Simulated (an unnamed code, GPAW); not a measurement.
# WS2 (model structure) sheet: optical absorption

Wanted: the polarisability per area and the absorbance of a WS2 (model structure) sheet. The structure is a model built here, which may or may not match a known phase. The cell is first relaxed with the unnamed code.

Main program and level: GPAW 26.7.0; DFT, LDA, plane-wave PAW (GPAW data sets), scalar-relativistic, RPA, optical limit.

Most raw output is cut from this account.

## 1. Set-up

The cell holds 3 atoms: 1 W and 2 S. Its edges and angles: a = 3.232 Å, b = 3.232 Å, c = 30.184 Å, α = 90.0°, β = 90.0°, γ = 120.0°. All Mo replaced by W in a single layer of MoS2. Vacuum lies along c. The height across the vacuum is the one that the program set for its solve, not the one typed.

## 2. Relaxation

Spectra hang on bond lengths, so the cell is first brought to its minimum.

This step: DFT, LDA, plane-wave PAW, default files, scalar-relativistic, relaxation (unnamed code).

The input, input.yaml:

```yaml
crystal:
  lattice:
    - [3.2316835169, 0.0, 0.0]
    - [-1.6158417585, 2.7987200227, 0.0]
    - [0.0, 0.0, 19.130296]
  atoms:
    - { symbol: W, position: [0.0, 0.0, 0.5] }
    - { symbol: S, position: [0.6666666667, 0.3333333333, 0.41656653] }
    - { symbol: S, position: [0.6666666667, 0.3333333333, 0.58343347] }
  periodic: [true, true, false]
kpoints:
  mp_grid: { grid: [8, 8, 1] }
scf:
  occupations: { method: fermi_dirac, width: 0.05 }
hamiltonian:
  xc: lda
output:
  forces: true
  stress: true
relax:
  f_tol: 0.02
  max_steps: 50
  cell: {}
```

The run is started by

```sh
$ dft run input.yaml --threads 1 --pin off --max-ram 4096MiB --backend cpu --events-out ev --progress --plain --runs-dir out
```

The job ended after 12 s (1 thread of Intel Xeon 6975P-C (Granite Rapids), shared host; peak memory 0.45 GiB).

With the open boundary the program solves in a cell lengthened to 30.2 Å along the normal; volumes below are of that cell.

Step by step:

```csv
step,energy less that of the first step (eV),largest force component (eV/Å),volume (Å³)
1,0.0000,1.3604,273.01
2,-0.1848,0.7476,252.42
3,-0.2112,0.1868,254.63
4,-0.2129,0.0034,255.90
5,-0.2131,0.0009,255.33
6*,-0.2126,0.0011,255.33
```

Relaxation steps marked * repeat the geometry before them on a plane-wave basis chosen anew for their cell, so energy and pressure can jump there.

Forces are held to the 12 operations that the run works with; a distortion that breaks them can't arise in this run.

```csv
cell as run,before,after,change
a (Å),3.232,3.125,-3.3 %
b (Å),3.232,3.125,-3.3 %
```

The atoms that moved most (Å, along periodic axes as changes of fractional coordinates times the final cell, across vacuum about the mean position):

```csv
atom,dx,dy,dz,length
S2,0.000,0.000,0.036,0.036
S3,0.000,0.000,-0.036,0.036
```

The relaxed structure:

```xyz
3
Lattice="3.1253 0.0000 0.0000 -1.5627 2.7066 0.0000 0.0000 0.0000 30.1844" Properties=species:S:1:pos:R:3
W     0.0000    0.0000    9.5651
S     1.5627    0.9022    8.0047
S     1.5627    0.9022   11.1256
```

The relaxation ends with a largest force component of 0.0011 eV/Å.

## 3. Ground state

First the ground state: is it a metal or has it a gap?

This step: DFT, LDA, plane-wave PAW (GPAW data sets), scalar-relativistic, ground state (GPAW 26.7.0).

The cell differs from the one that the last finished run ended in (c 30.184 → 19.130 Å).

The input, gs.py:

```python
from ase import Atoms
from ase.dft.bandgap import bandgap
from gpaw import GPAW, PW, FermiDirac

atoms = Atoms(['W', 'S', 'S'],
              cell=[[3.125306313551, 0.000000000000, 0.000000000000],
                    [-1.562653156775, 2.706594662143, 0.000000000000],
                    [0.000000000000, 0.000000000000, 19.130296000000]],
              scaled_positions=[[0.000000000000, 0.000000000000, 0.500000000000],
                                [0.666666666667, 0.333333333333, 0.418429732400],
                                [0.666666666667, 0.333333333333, 0.581570267600]],
              pbc=[True, True, False])
atoms.calc = GPAW(mode=PW(400), xc='LDA', kpts={'size': (8, 8, 1), 'gamma': True},
                  occupations=FermiDirac(0.05), maxiter=150, txt='gs.txt')
print('energy (eV)', atoms.get_potential_energy())
print('Fermi level (eV)', atoms.calc.get_fermi_level())
print('valence electrons', atoms.calc.get_number_of_electrons())
print('gap (eV)', bandgap(atoms.calc, output=None)[0])
print('direct gap (eV)', bandgap(atoms.calc, direct=True, output=None)[0])
atoms.calc.write('gs.gpw')
```

The run is started by

```sh
$ OMP_NUM_THREADS=1 python gs.py
```

Numbers from this step:

```
energy                 : -24.83 eV
Fermi energy           : -0.4550 eV
gap on the k-mesh      : 2.328 eV
direct gap on the mesh : 2.454 eV
electrons              : 26
```

There is a gap, 2.33 eV on this mesh (points off the mesh can give less), so no carriers' term is needed.

## 4. Bands for the response

The response needs many more empty bands than the density does.

This step: DFT, LDA, plane-wave PAW (GPAW data sets), scalar-relativistic, bands at fixed density (GPAW 26.7.0).

The input, nscf.py:

```python
from ase.dft.bandgap import bandgap
from gpaw import GPAW, FermiDirac

calc = GPAW('gs.gpw').fixed_density(kpts={'size': (24, 24, 1), 'gamma': True}, nbands=51, convergence={'bands': 45},
                                    occupations=FermiDirac(0.001), txt='nscf.txt')
print('gap (eV)', bandgap(calc, output=None)[0])
print('direct gap (eV)', bandgap(calc, direct=True, output=None)[0])
print('top band over the Fermi level (eV)', min(calc.get_eigenvalues(kpt=k)[44] for k in range(len(calc.get_ibz_k_points()))) - calc.get_fermi_level())
calc.write('full.gpw', mode='all')
```

The run is started by

```sh
$ OMP_NUM_THREADS=1 python nscf.py
```

Numbers from this step:

| Quantity | Value |
| --- | --- |
| gap on the k-mesh | 1.988 eV |
| direct gap on the mesh | 1.988 eV |

## 5. Dielectric function, RPA

Local fields let the induced charge screen the field inside the cell, which as a rule lowers ε, most along directions where the density is uneven.

This step: DFT, LDA, plane-wave PAW (GPAW data sets), scalar-relativistic, RPA, optical limit (GPAW 26.7.0).

The input, df.py:

```python
from gpaw.response.df import DielectricFunction

df = DielectricFunction('full.gpw', frequencies={'type': 'nonlinear', 'domega0': 0.03, 'omega2': 8},
                        ecut=80,
                        eta=0.15,
                        nbands=45,
                        truncation='2D',
                        txt='df.txt')
for direction in ['x', 'z']:
    df.get_polarizability(xc='RPA', direction=direction, filename=f'df_{direction}.csv')
```

The run is started by

```sh
$ OMP_NUM_THREADS=1 python df.py
```

Read-outs, printed or worked out from the files:

```
static polarisability along x : 5.43 Å
strongest absorbance peak     : 4.196 eV
peak absorbance               : 17.80 %
```

Some rows of df_x.csv (energy; Re and Im without local fields; Re and Im with them):

```text
0.000000, 5.859862, -0.000000, 5.429951, -0.000000
0.460735, 5.947053, 0.058748, 5.506512, 0.051480
0.943989, 6.256228, 0.142283, 5.776307, 0.123410
1.451455, 6.975555, 0.325353, 6.393862, 0.275280
1.984998, 8.607527, 1.571539, 7.766360, 1.254534
2.546682, 9.506687, 3.753275, 8.599649, 2.837753
3.138794, 5.372303, 9.424921, 7.205303, 8.052092
3.763875, 2.977400, 5.500193, 2.612959, 6.768739
4.424758, 1.353829, 6.569113, 0.571527, 6.473063
5.124608, -0.296229, 5.606172, -0.752826, 5.270061
5.866977, -0.586055, 4.701230, -0.615818, 4.226016
6.655862, -0.647776, 4.552079, -0.521533, 3.982771
7.495775, -1.561300, 3.300424, -1.443025, 3.138313
8.391833, -0.903451, 2.143080, -0.932802, 2.004508
9.349861, -0.855748, 1.939440, -0.984177, 1.831086
10.376517, -0.900520, 2.379525, -0.884212, 1.958837
11.479449, -1.332910, 2.138702, -1.038956, 1.872513
12.667487, -1.319569, 1.384453, -1.129901, 1.161813
13.950874, -1.268884, 1.070119, -1.033276, 0.932597
15.341572, -1.125935, 0.685154, -0.931357, 0.650555
16.853625, -1.090300, 0.444207, -0.882791, 0.481773
```

The absorbance of the free sheet, E ∥ x has structure finer than the step of the table below, so its rows give means over 0.5 eV, whole bins alone (the curve runs from 0 to 17.4 eV). Peaks (eV: height): 3.38: 16.5, 4.20: 17.8, 11.48: 12.0.

Values under the direct gap are tails of Lorentzian lines. The absorbance of the free sheet, E ∥ x by photon energy; means over each step:

photon energy (eV), absorbance of the free sheet, E ∥ x (%) and a bar:
```
      0.5        0.0 
      1.0        0.1 
      1.5        0.3 #
      2.0        1.8 ###
      2.5        4.2 ########
      3.0       11.8 ######################
      3.5       15.4 #############################
      4.0       15.5 #############################
      4.5       15.8 ##############################
      5.0       15.2 #############################
      5.5       13.6 ##########################
      6.0       13.4 #########################
      6.5       13.6 ##########################
      7.0       14.4 ###########################
      7.5       12.9 ########################
      8.0        9.8 ###################
      8.5       10.1 ###################
      9.0       10.5 ####################
      9.5        9.4 ##################
     10.0       10.6 ####################
     10.5       10.9 #####################
     11.0       10.9 #####################
     11.5       11.3 #####################
     12.0        9.5 ##################
     12.5        9.1 #################
     13.0        8.2 ################
     13.5        8.2 ################
     14.0        7.6 ##############
     14.5        6.8 #############
     15.0        6.3 ############
     15.5        5.9 ###########
     16.0        5.7 ###########
     16.5        5.7 ###########
     17.0        4.5 #########
```

The Im polarisability per area has structure finer than the step of the table below, so its rows give means over 0.5 eV, whole bins alone (the curve runs from 0 to 17.4 eV). Peaks (eV: height): E ∥ x 3.38: 9.28, 4.20: 8.20; E ∥ z 17.17: 0.246.

Values under the direct gap are tails of Lorentzian lines. Im polarisability per area against photon energy; means over each step:

```csv
photon energy (eV),E ∥ x (Å),E ∥ z (Å)
0.5,0.0571,1.9e-4
1.0,0.138,3.9e-4
1.5,0.322,6.2e-4
2.0,1.37,9.0e-4
2.5,2.73,0.00136
3.0,7.07,0.00310
3.5,8.31,0.00811
4.0,7.29,0.0113
4.5,6.64,0.0109
5.0,5.68,0.0146
5.5,4.52,0.0215
6.0,4.06,0.0418
6.5,3.83,0.0346
7.0,3.82,0.0418
7.5,3.13,0.0478
8.0,2.14,0.0591
8.5,2.07,0.0672
9.0,2.06,0.0702
9.5,1.71,0.0734
10.0,1.87,0.0782
10.5,1.84,0.0791
11.0,1.75,0.0653
11.5,1.75,0.0736
12.0,1.37,0.0912
12.5,1.26,0.120
13.0,1.09,0.124
13.5,1.04,0.122
14.0,0.929,0.127
14.5,0.793,0.146
15.0,0.706,0.152
15.5,0.640,0.161
16.0,0.596,0.177
16.5,0.573,0.198
17.0,0.437,0.237
```

The Re polarisability per area by photon energy:

```csv
photon energy (eV),E ∥ x (Å),E ∥ z (Å)
0,5.43,0.372
1,5.82,0.374
2,7.79,0.378
3,8.25,0.387
4,3.29,0.392
5,-0.476,0.406
6,-0.585,0.415
7,-0.979,0.422
8,-1.47,0.432
9,-1.03,0.421
10,-0.649,0.431
11,-0.842,0.446
12,-1.05,0.490
13,-1.09,0.469
14,-1.03,0.512
15,-0.930,0.521
16,-0.831,0.545
17,-0.868,0.582
```

## 6. Outcome

```json
{"static polarisability along x": "5.43 Å", "strongest absorbance peak": "4.20 eV", "peak absorbance": "17.8 %"}
```

What this shows: At this level (LDA, RPA) the WS2 sheet has a static in-plane polarisability of 5.43 Å and absorbs 3.0 % of green light at normal incidence. In the base run the highest peak of the absorbance is 17.8 % of normally incident light, at 4.20 eV (E ∥ x, up to 17 eV). On the mesh the gap is 1.99 eV and the least direct gap 1.99 eV. Excitons and phonon-assisted transitions are missing; LDA gaps are as a rule too small, which pulls the onset down and the polarisability up. Spin-orbit coupling is left out although heavy atoms are present. The sum runs over mesh points, so small or evenly spaced maxima can still be ripples of the mesh. The curves end at 17 eV, about where the summed bands run out. GPAW gives the polarisability directly, with the Coulomb interaction cut off across the sheet. In this version of GPAW the matrix elements of the optical limit are incomplete, which can lower ε − 1 by up to a tenth where first-row anions or d states rule, and shift it by more in d metals. Besides steps told in other documents, this task had 1 run with a known fault of program or setting; those not told in a step above aren't shown.

[Machine, clock and banner lines and Python warnings are left out of the logs.]

[Logs are printed without paths, hosts, clocks, repeated set-up lines and the standing remarks that a program may print on its own settings, such as how far it seeks lower states.]

[Hosts, paths, dates, database ids (printed as entryN), source tags and the programs' standing remarks are cut or masked in the printed files.]
